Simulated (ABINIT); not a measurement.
Two runs on PbI2 (P-3m1).

```xyz
3
Lattice="4.5550 0.0000 0.0000 -2.2775 3.9447 0.0000 0.0000 0.0000 6.9770" Properties=species:S:1:pos:R:3 pbc="T T T"
Pb    0.0000    0.0000    0.0000
I     0.0000    2.6298    1.8489
I     2.2775    1.3149    5.1281
```

The cell and positions come from the Crystallography Open Database and are kept as given unless a step says otherwise. Spin-orbit coupling is left out unless a run names it.

The first (ABINIT, G0W0 on PBE, norm-conserving files, 3×3×2 mesh, 108 bands, screening to 87.1 eV, Godby-Needs plasmon pole) moved the gap on the mesh from 2.23 eV to 2.97 eV.

Q: What gap does the second give (ABINIT, QSGW on PBE, norm-conserving files, 3×3×2 mesh, 108 bands, screening to 87.1 eV, Godby-Needs plasmon pole, carried to self-consistency)?

3.27 eV, that is +0.31 eV from the first. Updating levels and orbitals weakens the screening, and without vertex terms the gap overshoots.

The 3×3×2 mesh is coarse for this cell, which bears on the long-range parts of exchange and screening.

Where an edge is built on 6p states of lead, bismuth or thallium, scalar-relativistic gaps usually stand too wide, by a few tenths to over one eV.

Measured cost of this study's runs, whether or not they are used above (ABINIT, PBE, PbI2, 3 atoms, cutoff 34 Ha), all on 4 MPI ranks of Intel Xeon Platinum 8259CL at 2.50GHz (Skylake/Cascade Lake), shared host:

| run | k-mesh | bands | screening cutoff | frequencies | runs | wall time |
| --- | --- | --- | --- | --- | --- | --- |
| SCF | 6×6×4 | – | – | – | 1 | 4 min |
| states at fixed density | 3×3×2 | 118 | – | – | 1 | 2.1 min |
| screening | 3×3×2 | 108 | 3.2 Ha | plasmon pole | 1 | 70 s |
| G0W0 self-energy | 3×3×2 | 108 | 3.2 Ha | plasmon pole | 1 | 16 s |
| QSGW self-energy, one cycle | 3×3×2 | 108 | 3.2 Ha | plasmon pole | 5 | 2.2 to 2.8 min each |
| screening, one cycle | 3×3×2 | 108 | 3.2 Ha | plasmon pole | 8 | 33 to 46 s each |

Each time is that of one step. Some steps read the files of earlier runs, which need not all be listed here.

[Paths, hosts, dates, memory and timing lines, banners, echoed tables and standing remarks are left out of the program output.]

[Logs are printed without paths, hosts, clocks, repeated set-up lines and the standing remarks that a program may print on its own settings, such as how far it seeks lower states.]

[Runs of the session that timed out or met a known fault of the program may be left out.]

[Hosts, paths, dates, database ids (printed as entryN), source tags and the programs' standing remarks are cut or masked in the printed files.]

[G0W0 gaps are taken among the corrected bands and points alone; a level outside them can change the order at an edge.]

[Where the unnamed code stands beside ABINIT at settings called matched, ABINIT's density can come from a denser mesh and the files from another edition; pairs whose starting gaps differed by over 0.03 eV were left out, so agreement reads better than it is.]
